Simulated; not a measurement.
# NbC (Niobocarbide, Fm-3m): phonons up a ladder of methods, part 2 of 3

Aim: how much do the phonons of NbC (Niobocarbide, Fm-3m) hang on the functional and the potentials, and what does each cost?

DFT PBEsol, scalar-relativistic, plane waves, PAW; PAW set soft_1 (the session's first sound run).

So far: The starting structure; Bringing the structure to rest.

### Step 3. Relaxing to small forces for the phonons

Phonons need a cell at rest on their own settings, so the relaxation is repeated with tight tolerances on forces and stress on the k mesh and occupations of the first response run.

input.yaml reads:

```yaml
crystal:
  lattice:
    - [0.0, 2.2249334337, 2.2249334337]
    - [2.2249334337, 0.0, 2.2249334337]
    - [2.2249334337, 2.2249334337, 0.0]
  atoms:
    - { symbol: Nb, position: [0.0, 0.0, 0.0] }
    - { symbol: C, position: [0.5, 0.5, 0.5] }
kpoints:
  mp_grid: { grid: [16, 16, 16] }
hamiltonian:
  xc: pbesol
  pseudopotentials: { kind: paw, paw: { folder: soft_1 }, xc_functional: pbe }
scf:
  occupations: { method: methfessel_paxton, width: 0.2 }
output:
  forces: true
  stress: true
  eigenvalues: true
  write_density: true
  write_potential: true
  elf: true
  volumetric_format: npy
relax:
  adjacent_minimum: "off"
  f_tol: 0.001
  max_steps: 60
  cell: { stress_tol: 0.01 }
```

The run is started by

```console
$ dft run input.yaml --threads 4 --pin off --max-ram 16384MiB --backend cpu --events-out ev --progress --plain --runs-dir out
```

Numbers of over 12 decimals in the logs are rounded to 6 here.

Log:

```text
[...]
Crystal: 2 atoms, lattice volume = 22.028 Å³
Basis set: ecut = 420 eV, 411 PW (Γ), exchange–correlation on 48×48×48 points (8 copies of the dense FFT grid, shifted against one another)
Bands: 13, of which v1, the nominal top of the filled ones, is band 9 counted from 1 (8 counted from 0)
Symmetry: 48 space group operations
[...]
k-points: 145 of 4096
[...]
k-point 144: bands = [... 5 lower, 14.2763, 14.5435, 14.5435, 20.5402, 20.5402, 22.3040, 24.2757, 24.5431, ... 4 higher]
--- Relaxed structure (2 steps of the walk, 2 accepted, 1 SCFs on fresh bases) ---
[...]
cell:  # Å, volume = 22.0268 Å³
    - [0, 2.224882, 2.224882]
    - [2.224882, 0, 2.224882]
    - [2.224882, 2.224882, 0]
  atoms:
    - { symbol: Nb, position: [0, 0, 0] }
    - { symbol: C, position: [0.5, 0.5, 0.5] }
[key lines of the parts left out:]
SCF converged after 4 iterations
Free energy (F): -4743.416643 eV
Fermi energy:    18.956880 eV
P = ⅓ Tr σ = 0.0072 GPa (0.072 kbar)
```

It took 3.1 s on 4 threads of Arm Neoverse V1, shared host; peak memory 0.35 GiB; 11 s of CPU time.

Little changed from the start: no atom moved by 0.005 Å and no cell edge by 0.1 %.

This step gave:

```
pressure : 0.007209 GPa
```

ELF in the ac plane of the conventional cell at fractional y = 0.000, with atoms of Nb and C within 0.2 Å of it. It is the smooth field of the valence electrons, not physical close to the nuclei.

Values, 14 rows by 14 columns, each cell a mean:
```
0.44 0.70 0.59 0.27 0.57 0.71 0.39 0.26 0.61 0.72 0.36 0.38 0.70 0.54
0.71 0.67 0.39 0.22 0.53 0.75 0.71 0.70 0.76 0.68 0.34 0.26 0.56 0.70
0.42 0.32 0.19 0.22 0.40 0.53 0.57 0.57 0.56 0.47 0.29 0.18 0.26 0.38
0.36 0.35 0.33 0.27 0.22 0.22 0.27 0.29 0.25 0.21 0.23 0.29 0.34 0.36
0.71 0.71 0.61 0.33 0.19 0.39 0.59 0.61 0.51 0.28 0.21 0.47 0.68 0.72
0.51 0.69 0.71 0.35 0.32 0.67 0.70 0.63 0.71 0.51 0.25 0.56 0.76 0.61
0.10 0.51 0.71 0.36 0.42 0.71 0.44 0.24 0.63 0.61 0.29 0.57 0.70 0.26
0.26 0.61 0.72 0.36 0.38 0.70 0.54 0.44 0.70 0.59 0.27 0.57 0.71 0.39
0.70 0.76 0.68 0.34 0.26 0.56 0.70 0.71 0.67 0.39 0.22 0.53 0.75 0.71
0.57 0.56 0.47 0.29 0.18 0.26 0.38 0.42 0.32 0.19 0.22 0.40 0.53 0.57
0.29 0.25 0.21 0.23 0.29 0.34 0.36 0.36 0.35 0.33 0.27 0.22 0.22 0.27
0.61 0.51 0.28 0.21 0.47 0.68 0.72 0.71 0.71 0.61 0.33 0.19 0.39 0.59
0.63 0.71 0.51 0.25 0.56 0.76 0.61 0.51 0.69 0.71 0.35 0.32 0.67 0.70
0.24 0.63 0.61 0.29 0.57 0.70 0.26 0.10 0.51 0.71 0.36 0.42 0.71 0.44
```
Columns run along a (4.4 Å), rows up along c (4.4 Å), edges of the conventional cell, whose origin can differ from the input's. Atoms in or near the plane, at fractional coordinates: Nb at (0.00, 0.00), Nb at (0.50, 0.50), C at (0.50, 0.00), C at (0.00, 0.50).

Valence density in the ac plane of the conventional cell at fractional y = 0.000, with atoms of Nb and C within 0.2 Å of it. It is the smooth field of the valence electrons, not physical close to the nuclei.

Values in e/Å³, 14 rows by 14 columns, each cell a mean:
```
5.0 4.5 2.0 0.6 0.6 1.2 1.6 1.6 1.5 0.8 0.5 1.0 3.3 5.0
3.7 2.6 1.0 0.4 0.4 0.8 1.2 1.3 1.0 0.6 0.4 0.6 1.7 3.3
1.2 0.8 0.4 0.3 0.3 0.4 0.6 0.7 0.5 0.4 0.3 0.3 0.6 1.0
0.6 0.5 0.3 0.2 0.3 0.4 0.6 0.7 0.5 0.3 0.2 0.3 0.4 0.5
0.9 0.7 0.5 0.3 0.4 1.0 2.0 2.3 1.5 0.6 0.3 0.4 0.6 0.8
1.6 1.2 0.7 0.5 0.8 2.6 4.5 4.8 3.7 1.5 0.5 0.5 1.0 1.5
1.6 1.6 0.9 0.6 1.2 3.7 5.0 4.7 4.8 2.3 0.7 0.7 1.3 1.6
1.6 1.5 0.8 0.5 1.0 3.3 5.0 5.0 4.5 2.0 0.6 0.6 1.2 1.6
1.3 1.0 0.6 0.4 0.6 1.7 3.3 3.7 2.6 1.0 0.4 0.4 0.8 1.2
0.7 0.5 0.4 0.3 0.3 0.6 1.0 1.2 0.8 0.4 0.3 0.3 0.4 0.6
0.7 0.5 0.3 0.2 0.3 0.4 0.5 0.6 0.5 0.3 0.2 0.3 0.4 0.6
2.3 1.5 0.6 0.3 0.4 0.6 0.8 0.9 0.7 0.5 0.3 0.4 1.0 2.0
4.8 3.7 1.5 0.5 0.5 1.0 1.5 1.6 1.2 0.7 0.5 0.8 2.6 4.5
4.7 4.8 2.3 0.7 0.7 1.3 1.6 1.6 1.6 0.9 0.6 1.2 3.7 5.0
```
Columns run along a (4.4 Å), rows up along c (4.4 Å), edges of the conventional cell, whose origin can differ from the input's. Atoms in or near the plane, at fractional coordinates: Nb at (0.00, 0.00), Nb at (0.50, 0.50), C at (0.50, 0.00), C at (0.00, 0.50).

Electrostatic potential energy in the ac plane of the conventional cell at fractional y = 0.000, with atoms of Nb and C within 0.2 Å of it. With pseudopotentials it is smooth inside the atoms' cores, unlike the true potential.

Ten even steps from '0' (-56 eV) to '9' (18 eV), each cell a mean:
```
01489621489630
23699966899853
67899999999986
99999988899999
89998644589998
36997310258984
03896200048961
14896300148962
68998532369996
99999866789999
88999999999998
45899988999864
02589843699731
00489610389620
```
Columns run along a (4.4 Å; values clipped at the 3rd and 97th percentile), rows up along c (4.4 Å), edges of the conventional cell, whose origin can differ from the input's. Atoms in or near the plane, at fractional coordinates: Nb at (0.00, 0.00), Nb at (0.50, 0.50), C at (0.50, 0.00), C at (0.00, 0.50).

The forces vanish by symmetry and the pressure is 0.007 GPa, within the tolerances set. The cell now holds 11.01 Å³/atom.

### Step 4. Phonons at this level, level PBEsol, PAW; PAW set soft 1

Phonons at the base level, against which the other rungs are read.

input.yaml, the sections that differ from step 3:

```yaml
crystal:
  lattice:
    - [0.0, 2.2248820647, 2.2248820647]
    - [2.2248820647, 0.0, 2.2248820647]
    - [2.2248820647, 2.2248820647, 0.0]
  atoms:
    - { symbol: Nb, position: [0.0, 0.0, 0.0] }
    - { symbol: C, position: [0.5, 0.5, 0.5] }
output:
  eigenvalues: true
phonons:
  method: dfpt
# kpoints, hamiltonian, scf: as in step 3
# relax: removed
```

Log:

```text
[...]
Crystal: 2 atoms, lattice volume = 22.027 Å³
Basis set: ecut = 420 eV, 411 PW (Γ), exchange–correlation on 48×48×48 points (8 copies of the dense FFT grid, shifted against one another)
Bands: 13, of which v1, the nominal top of the filled ones, is band 9 counted from 1 (8 counted from 0)
Symmetry: 48 space group operations
k-points: 349 of 4096 (irreducible under 8 space group operations, time reversal used)
[...]
SCF iter   1: F=—  HF=-4745.563179 eV  |F-HF|=—  |Δ(HF+E_count)|=         —  Δρ=1.61e-1  dr2=8.31e0  ethr=3.10e-3  ⟨swp⟩=5.0  Hψ=48724  notcnv=0  defer=2
[...]
SCF iter   9: F=-4743.416643 eV  HF=-4743.416643 eV  |F-HF|=0.00e0  |Δ(HF+E_count)|=  8.19e-12  S|Δr|=    0.00e0  Δρ=2.99e-8  dr2=3.07e-14  ethr=1.00e-12  ⟨swp⟩=10.4  Hψ=29701  notcnv=0
SCF 1 converged in 9 iterations: F = -4743.416643 eV  dr2 = 3.07e-14
[...]
DFPT response loops at Γ: preconditioner auto → Kerker (q_TF=auto, 2.613 Å⁻¹) (partly filled bands, converged f_vac=0.000); β = 1.00, the filter's whole step (`scf.mixing.beta` (0.50) is not read by the response loops under this deck's `scf.mixing.preconditioner`; to damp them name `kerker` or `kerker_dos`, under which they read `scf.mixing.beta`, and type it under 1.00, their step now; both keys bind the ground state too); Broyden in place of MSR1
SCF converged after 9 iterations
[...]
Free energy (F): -4743.416643 eV
[...]
Internal energy: -4743.416509 eV  (E = F + TS)
E sigma→0 (E₀):  -4743.416610 eV
Entropy (-TS):   -0.000135 eV (-0.067 meV/atom)
Fermi energy:    18.956880 eV
Step filling:    the computed levels leave a gap of 0.0000 eV = 0.0 smearing widths at the electron count; against every level under it full and every level over it empty, smearing changes F+E_penalty+E_count by +0.099 meV and its σ→0 estimate by +0.132 meV
[...]
--- Band table (eV; the first three rows and the last of 349) ---
  k-point 0: bands = [... 5 lower, 17.6166, 17.6166, 17.6166, 18.7622, 18.7622, 18.7622, 19.3332, 19.3332, ... 4 higher]
  k-point 1: bands = [... 5 lower, 17.1550, 17.4555, 17.4555, 18.1584, 18.1584, 19.0272, 20.2985, 20.2985, ... 4 higher]
  k-point 2: bands = [... 5 lower, 16.2644, 16.6671, 16.6671, 18.2258, 18.2258, 19.4049, 21.6098, 21.6098, ... 4 higher]
  k-point 348: bands = [... 5 lower, 14.2763, 14.5435, 14.5435, 20.5402, 20.5402, 22.3040, 24.2757, 24.5431, ... 4 higher]
--- Phonons (Γ-DFPT): 2 representative perturbations + reference, on 349 of 4096 k-points (Σ response iterations 6) ---
  k mesh reduced under 8 symmetry operations, with k and −k counted as one. Each operation leaves every solved perturbation unchanged. A smaller set is not used because it would not reduce the number of displacements times k-points to solve
  ASR residual: 1.548e-5 → 0.000e0 eV/Å²; symmetrization residual: 8.359e-8 eV/Å²
  ASR residual per site (eV/Å²): 1.55e-5 1.76e-7
  Γ frequencies (cm⁻¹): 0.00 0.00 0.00 545.13 545.13 545.13
  non-analytic LO–TO correction: not included (Born effective charges unavailable; polar crystals: no LO–TO splitting at Γ)
```

Wall time 9.4 s (4 threads); peak memory 0.59 GiB.

Numbers from this step:

```yaml
sum_rule_residual_before_enforcement: 1.55e-5 eV/Å²
point_group: m-3m
highest_optical_mode_at_the_zone_centre_no_lo_to_term: 545.1 cm⁻¹
lowest_optical_zone_centre_mode: 545.1 cm⁻¹
```

Patterns of degenerate modes are one choice out of their space. Modes at Γ, with each element's share of the kinetic energy:

```
mode  frequency (cm⁻¹)  symmetry  Nb %  C %
   1               0.0  acoustic    89   11
   2               0.0  acoustic    89   11
   3               0.0  acoustic    89   11
   4             545.1       T1u    11   89
   5             545.1       T1u    11   89
   6             545.1       T1u    11   89
```

Displacements in mode 6 (545.1 cm⁻¹), the largest set to 1:
```
Nb1  0.00  0.00 -0.13
C2   0.00  0.00  1.00
```

Acoustic zeros apart, the lowest mode solved is real, 545 cm⁻¹.

### Step 5. Relaxation at the next level, level LDA, PAW; PAW set soft 1

LDA is the simplest rung. It overbinds, so a smaller cell is to be expected. The cell is relaxed at this level first, starting from the base cell; the level goes from PBEsol, PAW; PAW set soft_1 to LDA, PAW; PAW set soft_1.

This step: DFT LDA, scalar-relativistic, plane waves, PAW; PAW set soft_1.

input.yaml, the sections that differ from step 4:

```yaml
hamiltonian:
  xc: lda
  pseudopotentials: { kind: paw, paw: { folder: soft_1 }, xc_functional: pbe }
output:
  forces: true
  stress: true
  eigenvalues: true
relax:
  adjacent_minimum: "off"
  f_tol: 0.001
  max_steps: 60
  cell: { stress_tol: 0.01 }
# crystal, kpoints, scf: as in step 4
# phonons: removed
```

Log:

```text
[...]
Crystal: 2 atoms, lattice volume = 22.027 Å³
Basis set: ecut = 420 eV, 411 PW (Γ)
Bands: 13, of which v1, the nominal top of the filled ones, is band 9 counted from 1 (8 counted from 0)
Symmetry: 48 space group operations
[...]
k-points: 145 of 4096
[...]
k-point 144: bands = [... 5 lower, 14.3869, 14.7021, 14.7021, 20.7198, 20.7198, 22.5294, 24.5483, 24.8893, ... 4 higher]
--- Relaxed structure (5 steps of the walk, 5 accepted, 2 SCFs on fresh bases) ---
[...]
cell:  # Å, volume = 21.6893 Å³
    - [0, 2.213461, 2.213461]
    - [2.213461, 0, 2.213461]
    - [2.213461, 2.213461, 0]
  atoms:
    - { symbol: Nb, position: [0, 0, 0] }
    - { symbol: C, position: [0.5, 0.5, 0.5] }
[key lines of the parts left out:]
SCF converged after 4 iterations
Free energy (F): -4686.866817 eV
Fermi energy:    19.118907 eV
P = ⅓ Tr σ = -0.0001 GPa (-0.001 kbar)
```

It took 6.2 s on 4 threads; peak memory 0.35 GiB; 22 s of CPU time.

Relaxation path:

```csv
step,energy less that of the first step (eV),largest force component (eV/Å),pressure (GPa),volume (Å³)
1,0.0000,0.0000,-4.98,22.03
2,-0.0044,0.0000,2.67,21.52
3,-0.0057,0.0000,-0.06,21.70
4,-0.0057,0.0000,0.00,21.69
5*,-0.0053,0.0000,-0.02,21.69
6,-0.0053,0.0000,0.00,21.69
7*,-0.0053,0.0000,0.00,21.69
```

Relaxation steps marked * repeat the geometry before them on a plane-wave basis chosen anew for their cell, so energy and pressure can jump there.

Forces are held to the 48 operations that the run works with; a distortion that breaks them can't arise in this run.

| conventional cell, symmetrised | before | after | change |
| --- | --- | --- | --- |
| a (Å) | 4.450 | 4.427 | -0.5 % |
| b (Å) | 4.450 | 4.427 | -0.5 % |
| c (Å) | 4.450 | 4.427 | -0.5 % |
| volume (Å³/atom) | 11.01 | 10.84 | -1.5 % |

The relaxed structure:

```xyz
2
Lattice="0.0000 2.2135 2.2135 2.2135 0.0000 2.2135 2.2135 2.2135 0.0000" Properties=species:S:1:pos:R:3 pbc="T T T"
Nb    0.0000    0.0000    0.0000
C     2.2135    2.2135    2.2135
```

Numbers from this step:

- pressure: -5.71e-5 GPa
- volume per atom: 10.84 Å³

The volume is 10.84 Å³/atom, -1.5 % against the base level.

### Step 6. Phonons at this level, level LDA, PAW; PAW set soft 1

Phonons at this level's own cell.

input.yaml, the sections that differ from step 5:

```yaml
crystal:
  lattice:
    - [0.0, 2.2134613957, 2.2134613957]
    - [2.2134613957, 0.0, 2.2134613957]
    - [2.2134613957, 2.2134613957, 0.0]
  atoms:
    - { symbol: Nb, position: [0.0, 0.0, 0.0] }
    - { symbol: C, position: [0.5, 0.5, 0.5] }
output:
  eigenvalues: true
phonons:
  method: dfpt
# kpoints, hamiltonian, scf: as in step 5
# relax: removed
```

Log:

```text
[...]
Crystal: 2 atoms, lattice volume = 21.689 Å³
Basis set: ecut = 420 eV, 411 PW (Γ), exchange–correlation on 48×48×48 points (8 copies of the dense FFT grid, shifted against one another)
Bands: 13, of which v1, the nominal top of the filled ones, is band 9 counted from 1 (8 counted from 0)
Symmetry: 48 space group operations
k-points: 349 of 4096 (irreducible under 8 space group operations, time reversal used)
[...]
k-point 2: bands = [... 5 lower, 16.3969, 16.7936, 16.7936, 18.3724, 18.3724, 19.5696, 21.8048, 21.8048, ... 4 higher]
  k-point 348: bands = [... 5 lower, 14.3869, 14.7021, 14.7021, 20.7198, 20.7198, 22.5294, 24.5483, 24.8893, ... 4 higher]
[...]
ASR residual: 8.436e-5 → 0.000e0 eV/Å²; symmetrization residual: 9.038e-8 eV/Å²
  ASR residual per site (eV/Å²): 8.44e-5 2.06e-5
  Γ frequencies (cm⁻¹): 0.00 0.00 0.00 554.55 554.55 554.55
[...]
[key lines of the parts left out:]
SCF converged after 9 iterations
Free energy (F): -4686.866817 eV
Fermi energy:    19.118906 eV
```

The job ended after 9.3 s (4 threads; peak memory 0.58 GiB; 34 s of CPU time).

Patterns of degenerate modes are one choice out of their space. The modes at Γ (shares of kinetic energy by element, %):

| mode | frequency (cm⁻¹) | symmetry | Nb % | C % |
| --- | --- | --- | --- | --- |
| 1 | 0.0 | acoustic | 89 | 11 |
| 2 | 0.0 | acoustic | 89 | 11 |
| 3 | 0.0 | acoustic | 89 | 11 |
| 4 | 554.5 | T1u | 11 | 89 |
| 5 | 554.5 | T1u | 11 | 89 |
| 6 | 554.5 | T1u | 11 | 89 |

The highest optical mode at the zone centre (no LO-TO term) is 554.5 cm⁻¹, +9.4 cm⁻¹ against the base run, at a volume -1.5 % from the base.

### Step 7. Relaxation at the next level, level PBE, PAW; PAW set soft 1

PBE is the common GGA; it tends to give cells a little large. The cell is relaxed at this level first, starting from the base cell; the level goes from PBEsol, PAW; PAW set soft_1 to PBE, PAW; PAW set soft_1.

This step: DFT PBE, scalar-relativistic, plane waves, PAW; PAW set soft_1.

input.yaml reads:

```yaml
crystal:
  lattice:
    - [0.0, 2.2248820647, 2.2248820647]
    - [2.2248820647, 0.0, 2.2248820647]
    - [2.2248820647, 2.2248820647, 0.0]
  atoms:
    - { symbol: Nb, position: [0.0, 0.0, 0.0] }
    - { symbol: C, position: [0.5, 0.5, 0.5] }
kpoints:
  mp_grid: { grid: [16, 16, 16] }
hamiltonian:
  xc: pbe
  pseudopotentials: { kind: paw, paw: { folder: soft_1 } }
scf:
  occupations: { method: methfessel_paxton, width: 0.2 }
output:
  forces: true
  stress: true
  eigenvalues: true
relax:
  adjacent_minimum: "off"
  f_tol: 0.001
  max_steps: 60
  cell: { stress_tol: 0.01 }
```

Log:

```text
[...]
Crystal: 2 atoms, lattice volume = 22.027 Å³
Basis set: ecut = 420 eV, 411 PW (Γ), exchange–correlation on 48×48×48 points (8 copies of the dense FFT grid, shifted against one another)
Bands: 13, of which v1, the nominal top of the filled ones, is band 9 counted from 1 (8 counted from 0)
Symmetry: 48 space group operations
[...]
k-points: 145 of 4096
[...]
k-point 144: bands = [... 5 lower, 14.0048, 14.2448, 14.2448, 20.1161, 20.1161, 21.7841, 23.7232, 23.8866, ... 4 higher]
--- Relaxed structure (5 steps of the walk, 5 accepted, 2 SCFs on fresh bases) ---
[...]
cell:  # Å, volume = 22.5532 Å³
    - [0, 2.242469, 2.242469]
    - [2.242469, 0, 2.242469]
    - [2.242469, 2.242469, 0]
  atoms:
    - { symbol: Nb, position: [0, 0, 0] }
    - { symbol: C, position: [0.5, 0.5, 0.5] }
[key lines of the parts left out:]
SCF converged after 4 iterations
Free energy (F): -4804.347945 eV
Fermi energy:    18.589572 eV
P = ⅓ Tr σ = 0.0001 GPa (0.001 kbar)
```

The job ended after 6.4 s (4 threads; peak memory 0.36 GiB; 23 s of CPU time).

Relaxation path:

```
step  energy less that of the first step (eV)  largest force component (eV/Å)  pressure (GPa)  volume (Å³)
   1                                   0.0000                          0.0000            7.46        22.03
   2                                  -0.0087                          0.0000           -3.21        22.80
   3                                  -0.0114                          0.0000           -0.12        22.56
   4                                  -0.0115                          0.0000            0.00        22.55
  5*                                  -0.0120                          0.0000            0.03        22.55
   6                                  -0.0120                          0.0000            0.00        22.55
  7*                                  -0.0120                          0.0000            0.00        22.55
```

Relaxation steps marked * repeat the geometry before them on a plane-wave basis chosen anew for their cell, so energy and pressure can jump there.

The run keeps the 48 symmetry operations that it works with, so distortions that break them were not tested.

```csv
"conventional cell, symmetrised",before,after,change
a (Å),4.450,4.485,+0.8 %
b (Å),4.450,4.485,+0.8 %
c (Å),4.450,4.485,+0.8 %
volume (Å³/atom),11.01,11.28,+2.4 %
```

The relaxed structure:

```xyz
2
Lattice="0.0000 2.2425 2.2425 2.2425 0.0000 2.2425 2.2425 2.2425 0.0000" Properties=species:S:1:pos:R:3 pbc="T T T"
Nb    0.0000    0.0000    0.0000
C     2.2425    2.2425    2.2425
```

The volume is 11.28 Å³/atom, +2.4 % against the base level.

The cell grew by 2.4 % in volume.

### Step 8. Phonons at this level, level PBE, PAW; PAW set soft 1

Phonons at this level's own cell.

input.yaml, the sections that differ from step 7:

```yaml
crystal:
  lattice:
    - [0.0, 2.2424685625, 2.2424685625]
    - [2.2424685625, 0.0, 2.2424685625]
    - [2.2424685625, 2.2424685625, 0.0]
  atoms:
    - { symbol: Nb, position: [0.0, 0.0, 0.0] }
    - { symbol: C, position: [0.5, 0.5, 0.5] }
output:
  eigenvalues: true
phonons:
  method: dfpt
# kpoints, hamiltonian, scf: as in step 7
# relax: removed
```

Log:

```text
[...]
Crystal: 2 atoms, lattice volume = 22.553 Å³
Basis set: ecut = 420 eV, 459 PW (Γ), exchange–correlation on 48×48×48 points (8 copies of the dense FFT grid, shifted against one another)
Bands: 13, of which v1, the nominal top of the filled ones, is band 9 counted from 1 (8 counted from 0)
Symmetry: 48 space group operations
k-points: 349 of 4096 (irreducible under 8 space group operations, time reversal used)
[...]
k-point 2: bands = [... 5 lower, 15.9661, 16.3535, 16.3535, 17.8896, 17.8896, 19.0197, 21.1555, 21.1555, ... 4 higher]
  k-point 348: bands = [... 5 lower, 14.0048, 14.2448, 14.2448, 20.1161, 20.1161, 21.7841, 23.7232, 23.8866, ... 4 higher]
[...]
ASR residual: 7.651e-5 → 0.000e0 eV/Å²; symmetrization residual: 6.704e-7 eV/Å²
  ASR residual per site (eV/Å²): 7.65e-5 2.67e-5
  Γ frequencies (cm⁻¹): 0.00 0.00 0.00 520.50 520.50 520.50
[...]
[key lines of the parts left out:]
SCF converged after 9 iterations
Free energy (F): -4804.347945 eV
Fermi energy:    18.589572 eV
```

Elapsed: 9.5 s, on 4 threads; peak memory 0.6 GiB.

The highest optical mode at the zone centre (no LO-TO term) is 520.5 cm⁻¹, -24.6 cm⁻¹ against the base run, at a volume +2.4 % from the base.

(Part 2 of 3 ends here.)

[Logs are printed without paths, hosts, clocks, repeated set-up lines and the standing remarks that a program may print on its own settings, such as how far it seeks lower states.]

[Hosts, paths, dates, database ids (printed as entryN), source tags and the programs' standing remarks are cut or masked in the printed files.]
